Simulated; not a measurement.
**V_P in BP (F-43m), charge −1**

How does the lattice of BP (F-43m) respond to V_P at charge −1, and which states lie at the filling edge? The model is a cell of 54 host atoms with 1 P taken out.

Method: plane-wave PAW DFT, r2SCAN; relaxation and single points of a defect supercell at fixed charge in a uniform background.

### Step 1. The starting structure

The cell holds 53 atoms: 27 B and 26 P. Its edges and angles: a = 9.623 Å, b = 9.623 Å, c = 9.623 Å, α = 60.0°, β = 60.0°, γ = 60.0°. It derives from BP (space group F-43m). Nearest the centre at fractional (0.250, 0.583, 0.583): B34 at 1.96 Å, B28 at 1.96 Å, B16 at 1.96 Å, B32 at 1.96 Å, P21 at 3.21 Å, P15 at 3.21 Å, P13 at 3.21 Å, P11 at 3.21 Å. The cell carries charge −1.

Coordinates:

```xyz
53
Lattice="0.0000 6.8046 6.8046 6.8046 0.0000 6.8046 6.8046 6.8046 0.0000" Properties=species:S:1:pos:R:3 pbc="T T T"
B     0.0000    0.0000    0.0000
P     3.4023    3.4023    3.4023
B     2.2682    2.2682    0.0000
P     5.6705    5.6705    3.4023
B     4.5364    4.5364    0.0000
P     7.9386    7.9386    3.4023
B     2.2682    0.0000    2.2682
P     5.6705    3.4023    5.6705
B     4.5364    2.2682    2.2682
B     6.8046    4.5364    2.2682
P    10.2068    7.9386    5.6705
B     4.5364    0.0000    4.5364
P     7.9386    3.4023    7.9386
B     6.8046    2.2682    4.5364
P    10.2068    5.6705    7.9386
B     9.0727    4.5364    4.5364
P    12.4750    7.9386    7.9386
B     0.0000    2.2682    2.2682
P     3.4023    5.6705    5.6705
B     2.2682    4.5364    2.2682
P     5.6705    7.9386    5.6705
B     4.5364    6.8046    2.2682
P     7.9386   10.2068    5.6705
B     2.2682    2.2682    4.5364
P     5.6705    5.6705    7.9386
B     4.5364    4.5364    4.5364
P     7.9386    7.9386    7.9386
B     6.8046    6.8046    4.5364
P    10.2068   10.2068    7.9386
B     4.5364    2.2682    6.8046
P     7.9386    5.6705   10.2068
B     6.8046    4.5364    6.8046
P    10.2068    7.9386   10.2068
B     9.0727    6.8046    6.8046
P    12.4750   10.2068   10.2068
B     0.0000    4.5364    4.5364
P     3.4023    7.9386    7.9386
B     2.2682    6.8046    4.5364
P     5.6705   10.2068    7.9386
B     4.5364    9.0727    4.5364
P     7.9386   12.4750    7.9386
B     2.2682    4.5364    6.8046
P     5.6705    7.9386   10.2068
B     4.5364    6.8046    6.8046
P     7.9386   10.2068   10.2068
B     6.8046    9.0727    6.8046
P    10.2068   12.4750   10.2068
B     4.5364    4.5364    9.0727
P     7.9386    7.9386   12.4750
B     6.8046    6.8046    9.0727
P    10.2068   10.2068   12.4750
B     9.0727    9.0727    9.0727
P    12.4750   12.4750   12.4750
```

The host's dielectric constants go in as inputs: 9.31 for the electrons alone, 9.42 with the ions, computed on the host (DFPT, PBEsol, on the r2SCAN cell), and a cell off the functional's own equilibrium shifts the ionic part.

The cell's shortest repeat is 9.6 Å.

### Step 2. Relaxation, r2SCAN

Random displacements of about 0.05 Å break the site symmetry at the start, so that the relaxation can reach a distorted minimum if there is one. Forces are taken on a 2×2×2 shifted mesh. The cell holds 1 electron more than the neutral one, with a uniform background that keeps it neutral on the whole.

Input file qm1.relax/input.yaml:

```yaml
crystal:
  lattice:
    - [0.0, 2.26818541, 2.26818541]
    - [2.26818541, 0.0, 2.26818541]
    - [2.26818541, 2.26818541, 0.0]
  atoms:
    - { symbol: B, position: [0.0, 0.0, 0.0] }
    - { symbol: P, position: [0.75, 0.75, 0.75] }
  supercell: [3, 3, 3]
  defects: [{ vacancy: 9 }]
total_charge: -1
basis:
  ecutwfc: 500
  xc_grid: 2
hamiltonian:
  xc: r2scan
  pseudopotentials: { kind: paw, paw: { folder: soft_1 } }
kpoints:
  mp_grid: { grid: [2, 2, 2], shift: [0.5, 0.5, 0.5] }
scf:
  occupations: { method: fixed }
  max_iter: 60
output:
  forces: true
  charged_corrections: { epsilon: 9.31, static_epsilon: 9.42 }
relax:
  f_tol: 0.02
  max_steps: 80
  random_displacement: { amplitude: 0.05, seed: 3613 }
checkpoint:
  write: "../qm1.relax.run"
  compress: false
  write_wavefunctions: true
  write_every: 100000
```

Run with:

```console
dft run input.yaml --threads 4 --pin off --max-ram 7536MiB --backend cpu --events-out ev --progress --plain --runs-dir out
```

Numbers of over 12 decimals in the logs are rounded to 6 here.

The log of the run:

```text
[... repeated set-up lines and file paths are left out, and long positions are rounded to six places ...]
Engine: dft, x86_64-unknown-linux-gnu
Pseudopotentials: kind: paw
Pseudopotential: B, paw, valence charge 3, recommended cutoff 500 eV (meta_gga), soft_1/B.paw
Pseudopotential: P, paw, valence charge 5, recommended cutoff 500 eV (meta_gga), soft_1/P.paw
Functional definition: r2SCAN
  parameter k0 = 0.174
  parameter k1 = 0.065
  parameter a1 = 4.9479
  exchange = r2scan_x(k0 = k0, k1 = k1, a1 = a1)
  correlation = r2scan_c
Crystal: 53 atoms, lattice volume = 630.129 Å³
Basis set: ecut = 500 eV, 16049 PW (Γ), exchange–correlation on 144×144×144 points (8 copies of the dense FFT grid, shifted against one another)
Bands: 159, of which v1, the nominal top of the filled ones, is band 106 counted from 1 (105 counted from 0)
Symmetry: 1 space group operations
k-points: 4 of 8 (time reversal used)
Non-local potential: B, projectors of the file, l = 0: 2, l = 1: 2, l = 2: 1
Non-local potential: P, projectors of the file, l = 0: 2, l = 1: 2, l = 2: 1
PAW form: soft (Blöchl's): semilocal exchange-correlation on the pseudo side does not see the compensation charge
PAW frozen core: B, regenerated for the run's functional (the file was generated under x = pbe(κ = 0.804, μ = 0.219515), c = pbe(β = 0.066725))
PAW frozen core: P, regenerated for the run's functional (the file was generated under x = pbe(κ = 0.804, μ = 0.219515), c = pbe(β = 0.066725))
PAW one-centre angular grid: B, 302 points (default); XC on 223 of its mesh's 2233 points in the sphere
PAW one-centre angular grid: P, 302 points (default); XC on 160 Gauss nodes
Initial density: superposition of atomic densities (chi_scale 0.1, normalization cell, long waves kept (reshape's long-wave potential 0.02 eV rms))
Initial wavefunctions: pseudopotential atomic-orbital guess
Functional: x = r2scan, c = r2scan; τ floored in thin density (d = 2e-4 eV/Å³)
SCF iter   1: F=—  HF=-23983.541586 eV  |F-HF|=—  |Δ(HF+E_count)|=         —  Δρ=8.41e-2  dr2=4.76e1  dr2_τ=5.53e0  ethr=3.10e-3  ⟨swp⟩=5.5  Hψ=2410  notcnv=0  defer=197
preconditioner: auto → Resta (q_TF=auto, 2.275 Å⁻¹)  ε∞=4.5  [insulator: Δε(μ)=0.175 eV  Ē_g=11.536 eV  n_scr=136 (ndim 8)  ℏωp=21.5 eV  f_vac=0.000  ε∞_Penn≈4.5]
SCF iter   2: F=—  HF=-23974.874090 eV  |F-HF|=—  |Δ(HF+E_count)|=    8.67e0  Δρ=4.19e-2  dr2=1.04e1  dr2_τ=2.26e-1  ethr=3.10e-3  ⟨swp⟩=3.0  Hψ=1117  notcnv=0  defer=203
SCF iter   3: F=—  HF=-23973.861784 eV  |F-HF|=—  |Δ(HF+E_count)|=    1.01e0  Δρ=8.12e-3  dr2=4.44e-1  dr2_τ=1.49e-2  ethr=3.10e-3  ⟨swp⟩=3.0  Hψ=896  notcnv=0  defer=197
SCF iter   4: F=—  HF=-23973.889862 eV  |F-HF|=—  |Δ(HF+E_count)|=   2.81e-2  Δρ=1.49e-3  dr2=1.47e-2  dr2_τ=7.86e-4  ethr=2.09e-4  ⟨swp⟩=3.2  Hψ=889  notcnv=0  defer=204
SCF iter   5: F=—  HF=-23973.894303 eV  |F-HF|=—  |Δ(HF+E_count)|=   4.44e-3  Δρ=6.75e-4  dr2=8.03e-3  dr2_τ=2.60e-4  ethr=6.95e-6  ⟨swp⟩=3.2  Hψ=881  notcnv=0  defer=204
SCF iter   6: F=—  HF=-23973.893311 eV  |F-HF|=—  |Δ(HF+E_count)|=   9.93e-4  Δρ=1.30e-4  dr2=1.49e-4  dr2_τ=7.32e-6  ethr=3.79e-6  ⟨swp⟩=2.2  Hψ=765  notcnv=0  defer=204
SCF iter   7: F=—  HF=-23973.893349 eV  |F-HF|=—  |Δ(HF+E_count)|=   3.85e-5  Δρ=4.07e-5  dr2=1.56e-5  dr2_τ=5.21e-7  ethr=7.01e-8  ⟨swp⟩=3.2  Hψ=984  notcnv=0  defer=204
SCF iter   8: F=-23973.893356 eV  HF=-23973.893357 eV  |F-HF|=4.19e-7  |Δ(HF+E_count)|=   7.69e-6  Δρ=1.51e-5  dr2=3.23e-6  dr2_τ=1.10e-7  ethr=4.72e-9  ⟨swp⟩=5.8  Hψ=1987  notcnv=0
SCF 1 converged in 8 iterations: F = -23973.893356 eV  dr2 = 3.23e-6
  greatest PAW one-centre occupation: 0.765 electrons in one spin orbital (limit 2), on the P atom at site 28 (counted from 0), in its partial waves of l = 0
relax step   1: F+E_penalty+E_count = -23973.89335633 eV  Δ(F+E_penalty+E_count) = +0.000e0 eV  max|allowed force component| = 2.805e0 eV/Å  Δτ_max = 0.0000 Å  (8 SCF iters, dr2 threshold 1.00e-5 eV, accepted)
[... the SCF cycles and remarks between the steps are left out from here to the last step ...]
relax step   2: F+E_penalty+E_count = -23975.22509810 eV  Δ(F+E_penalty+E_count) = -1.332e0 eV  max|allowed force component| = 1.359e0 eV/Å  Δτ_max = 0.0870 Å  (5 SCF iters, dr2 threshold 1.00e-4 eV, accepted)
relax step   3: F+E_penalty+E_count = -23975.65601126 eV  Δ(F+E_penalty+E_count) = -4.309e-1 eV  max|allowed force component| = 1.069e-1 eV/Å  Δτ_max = 0.1243 Å  (5 SCF iters, dr2 threshold 1.00e-4 eV, accepted)
relax step   4: F+E_penalty+E_count = -23975.65490466 eV  Δ(F+E_penalty+E_count) = +1.107e-3 eV  max|allowed force component| = 1.375e-1 eV/Å  Δτ_max = 0.0541 Å  (6 SCF iters, dr2 threshold 7.15e-7 eV, rejected (line search))
relax step   5: F+E_penalty+E_count = -23975.65771511 eV  Δ(F+E_penalty+E_count) = -1.704e-3 eV  max|allowed force component| = 5.275e-2 eV/Å  Δτ_max = 0.0270 Å  (7 SCF iters, accepted)
relax step   6: F+E_penalty+E_count = -23975.65745414 eV  Δ(F+E_penalty+E_count) = +2.610e-4 eV  max|allowed force component| = 5.769e-2 eV/Å  Δτ_max = 0.0317 Å  (7 SCF iters, rejected (line search))
SCF iter   1: F=—  HF=-23975.659167 eV  |F-HF|=—  |Δ(HF+E_count)|=         —  Δρ=5.99e-4  dr2=2.60e-3  dr2_τ=1.13e-3  ethr=1.22e-5  ⟨swp⟩=5.8  Hψ=1294  notcnv=0  defer=204
SCF iter   2: F=—  HF=-23975.659227 eV  |F-HF|=—  |Δ(HF+E_count)|=   5.98e-5  Δρ=3.06e-4  dr2=5.66e-4  dr2_τ=2.94e-6  ethr=1.23e-6  ⟨swp⟩=2.0  Hψ=824  notcnv=0  defer=204
SCF iter   3: F=—  HF=-23975.659099 eV  |F-HF|=—  |Δ(HF+E_count)|=   1.28e-4  Δρ=5.14e-5  dr2=3.10e-5  dr2_τ=1.46e-6  ethr=2.67e-7  ⟨swp⟩=3.0  Hψ=774  notcnv=0  defer=204
SCF iter   4: F=—  HF=-23975.658908 eV  |F-HF|=—  |Δ(HF+E_count)|=   1.91e-4  Δρ=1.91e-5  dr2=2.37e-6  dr2_τ=1.19e-7  ethr=1.46e-8  ⟨swp⟩=3.5  Hψ=903  notcnv=0  defer=204
SCF iter   5: F=—  HF=-23975.658909 eV  |F-HF|=—  |Δ(HF+E_count)|=   1.33e-6  Δρ=6.97e-6  dr2=2.89e-7  dr2_τ=7.83e-9  ethr=1.12e-9  ⟨swp⟩=2.5  Hψ=770  notcnv=0  defer=204
SCF iter   6: F=-23975.658910 eV  HF=-23975.658910 eV  |F-HF|=3.22e-8  |Δ(HF+E_count)|=   2.44e-7  Δρ=1.88e-6  dr2=6.29e-8  dr2_τ=2.50e-9  ethr=4.72e-11  ⟨swp⟩=6.0  Hψ=2090  notcnv=0
SCF 7 converged in 6 iterations: F = -23975.658910 eV  dr2 = 6.29e-8
relax step   7: F+E_penalty+E_count = -23975.65890955 eV  Δ(F+E_penalty+E_count) = -1.194e-3 eV  max|allowed force component| = 5.116e-3 eV/Å  Δτ_max = 0.0156 Å  (6 SCF iters, accepted)
NSCF: frozen V_eff on 4 k-points
the band table was solved once a step of the walk had ended and its energy, with any forces and stress, was formed, with the checks that follow a solve (3948 applications of the Hamiltonian). They found nothing against the state; [...]
iter 1 solved again at ethr=2.97e-11 eV; its pass at ethr=3.10e-3 eV (dr2=6.29e-8 eV) is discarded
SCF iter   1: F=—  HF=-23975.658910 eV  |F-HF|=—  |Δ(HF+E_count)|=         —  Δρ=1.88e-6  dr2=6.29e-8  dr2_τ=2.50e-9  ethr=2.97e-11  ⟨swp⟩=1.0  Hψ=1768  notcnv=0
SCF iter   2: F=-23975.658910 eV  HF=-23975.658910 eV  |F-HF|=6.61e-9  |Δ(HF+E_count)|=   2.04e-9  Δρ=9.84e-7  dr2=7.10e-9  dr2_τ=4.75e-10  ethr=2.97e-11  ⟨swp⟩=5.0  Hψ=1613  notcnv=0
SCF 8 converged in 2 iterations: F = -23975.658910 eV  dr2 = 7.10e-9
NSCF: frozen V_eff on 4 k-points
the band table was solved once a step of the walk had ended and its energy, with any forces and stress, was formed, with the checks that follow a solve (2470 applications of the Hamiltonian). They found nothing against the state; [...]
SCF converged after 2 iterations
Free energy (F): -23975.658910 eV
Harris-Foulkes:  -23975.658910 eV  (|F-HF|=6.61e-9)
Internal energy: -23975.658910 eV  (E = F + TS)
E sigma→0 (E₀):  -23975.658910 eV
Fermi energy:    10.237341 eV
--- Per-component energies (eV) ---
  E_band       = 436.166105
  E_kinetic    = 3193.730696
  E_local      = -1831.138226  (includes V_loc(G=0)·N_el)
  E_nonlocal   = 1022.391245
  E_hartree    = 536.243409
  E_xc         = -2676.610952
  E_vxc        = -2883.658037  (∫ρ·V_xc dr)
  E_paw        = -16866.362845  (= ΣΔE_a)
  E_vpaw       = -268.978310  (= ΣTr[D̂ρ^β])
  E_aug_tail   = 0.000007  (compensation charges beyond the density's cutoff)
  E_vtau       = 131.331965  (kinetic-family band-sum trace: ∫τ·v_τ [+ j·A + Jᵃ·Aᵃ] dr)
  E_ewald      = -7351.052406
  E_core_change = -2.859838  (= ΣΔE_core)
  E_smearing   = -0.000000  (= −TS)
  E_closure    = 0.000000  (closes the sum)
  E_deformation_potential = -15.860424  (in the stress; not in F)
  Σ components = -23975.658910   (vs F -23975.658910, Δ=0.00e0)
--- Forces (eV/Å), atoms counted from 1 ---
  atom   1  B     -0.00002114    -0.00003345     0.00011236
  atom   2  P     -0.00031226     0.00120852     0.00063647
  [... 5 atoms left out ...]
  atom   8  P     -0.00094069    -0.00067551     0.00160086
  [... 2 atoms left out ...]
  atom  11  P     -0.00109184    -0.00137620     0.00023534
  [... 1 atom left out ...]
  atom  13  P     -0.00081537    -0.00146829     0.00029863
  [... 1 atom left out ...]
  atom  15  P     -0.00071202    -0.00014240    -0.00106402
  atom  16  B      0.00469928    -0.00459568    -0.00502357
  [... 4 atoms left out ...]
  atom  21  P      0.00097142    -0.00143039     0.00018050
  [... 3 atoms left out ...]
  atom  25  P      0.00012954    -0.00065114    -0.00141374
  [... 2 atoms left out ...]
  atom  28  B      0.00096103    -0.00166693     0.00186388
  [... 3 atoms left out ...]
  atom  32  B     -0.00111378     0.00050629     0.00047446
  [... 1 atom left out ...]
  atom  34  B     -0.00297668    -0.00230252    -0.00248418
  [... 19 atoms left out ...]
  max |Σ_I F_I| component: 4.33e-3 eV/Å
--- Charged-cell corrections in eV (Makov–Payne, q = -1.000 e, ε = 9.420) ---
  F (periodic)     = -23975.658910  (uncorrected; the corrections below are reported, never added to it)
  E_corr1          = +0.257494  (monopole, q²α_M/2εL)
  F Makov-Payne    = -23975.401415  (F + E_corr1; no measured alignment; for a localised charge, not one spread in a band: unchecked)
  no potential alignment in this run, which stands beside a crystal: run the host's input off dft write-host-input, and read the two finished runs by dft place-levels (neither reads a slab, a wire or a sheet, whose cell leaves a vacuum)
--- Band table (eV) ---
  k-point 0: bands = ["-7.2687", "-6.2464", "-5.6254", "-5.6252", [... 151 left out ...] "15.1221", "15.4468", "15.4469", "15.7061"]
  k-point 1: bands = ["-6.9357", "-6.5832", "-6.2384", "-5.9410", [... 151 left out ...] "15.1657", "15.2546", "15.2975", "15.4600"]
  [... further k-points left out ...]
--- Relaxed structure (7 steps of the walk, 5 accepted, 0 SCFs on fresh bases) ---
  F+E_penalty+E_count = -23975.65890955 eV   max|allowed force component| = 5.116e-3 eV/Å
  atoms:
    - { symbol: B, position: [-0.000384, -0.000671, 6.604662660817116e-5] }
    - { symbol: P, position: [0.249878, 0.249031, 0.249760] }
    [... 5 atoms left out ...]
    - { symbol: P, position: [0.249560, 0.582408, 0.253309] }
    [... 2 atoms left out ...]
    - { symbol: P, position: [0.250150, 0.582990, 0.914237] }
    [... 1 atom left out ...]
    - { symbol: P, position: [0.249813, 0.912250, 0.253339] }
    [... 1 atom left out ...]
    - { symbol: P, position: [0.250151, 0.913489, 0.583732] }
    - { symbol: B, position: [-0.014508, 0.670417, 0.671146] }
    [... 4 atoms left out ...]
    - { symbol: P, position: [0.579424, 0.252552, 0.583415] }
    [... 3 atoms left out ...]
    - { symbol: P, position: [0.579400, 0.582672, 0.253326] }
    [... 2 atoms left out ...]
    - { symbol: B, position: [0.337688, 0.317954, 0.671292] }
    [... 3 atoms left out ...]
    - { symbol: B, position: [0.337638, 0.670516, 0.318820] }
    [... 1 atom left out ...]
    - { symbol: B, position: [0.341069, 0.673910, 0.674653] }
    [... 19 atoms left out ...]
```

Wall time 3.3 min (4 threads of Intel Xeon Platinum 8259CL at 2.50GHz (Skylake/Cascade Lake), shared host); peak memory 3 GiB.

Step by step:

| step | energy less that of the first step (eV) | largest force component (eV/Å) |
| --- | --- | --- |
| 1 | 0.0000 | 2.8046 |
| 2 | -1.3317 | 1.3590 |
| 3 | -1.7627 | 0.1069 |
| 4 | -1.7615 | 0.1375 |
| 5 | -1.7644 | 0.0527 |
| 6 | -1.7641 | 0.0577 |
| 7 | -1.7656 | 0.0051 |

Relaxation steps 4, 6 were tried and not accepted.

The atoms that moved most (Å, from the sites as typed, ahead of the random displacement, the mean shift of all atoms taken out):

| atom | dx | dy | dz | length |
| --- | --- | --- | --- | --- |
| B34 | 0.108 | 0.108 | 0.108 | 0.187 |
| B28 | -0.069 | 0.062 | -0.069 | 0.116 |
| B32 | -0.068 | -0.069 | 0.061 | 0.115 |
| B16 | 0.060 | -0.067 | -0.067 | 0.113 |
| P47 | -0.026 | -0.003 | 0.023 | 0.034 |
| P51 | -0.026 | 0.023 | -0.003 | 0.034 |
| P25 | 0.022 | -0.003 | -0.025 | 0.034 |
| P13 | -0.003 | 0.022 | -0.025 | 0.034 |

The largest force component ends at 0.0051 eV/Å, within the tolerance of 0.02 eV/Å. The energy fell by 1.77 eV, counted from the randomly displaced start.

The atoms nearest to the centre after the run:

| atom | distance (Å) |
| --- | --- |
| B16 | 2.078 |
| B32 | 2.078 |
| B28 | 2.085 |
| B34 | 2.145 |
| P13 | 3.170 |
| P51 | 3.171 |
| P25 | 3.173 |
| P47 | 3.175 |
| P21 | 3.177 |
| P6 | 3.178 |
| P15 | 3.180 |
| P27 | 3.182 |
| P8 | 3.182 |
| P45 | 3.183 |
| P11 | 3.183 |
| P4 | 3.186 |

(Part 1 of 2 ends here.)

[Logs are printed without paths, hosts, clocks, repeated set-up lines and the standing remarks that a program may print on its own settings, such as how far it seeks lower states.]

[Hosts, paths, dates, database ids (printed as entryN), source tags and the programs' standing remarks are cut or masked in the printed files.]

[A defect's name tells the site on which it was built; relaxed atoms can leave that site.]

[For some hosts the program warned that the k-mesh of the response run may be too coarse for force constants and the static dielectric constant; such warnings are not shown here.]
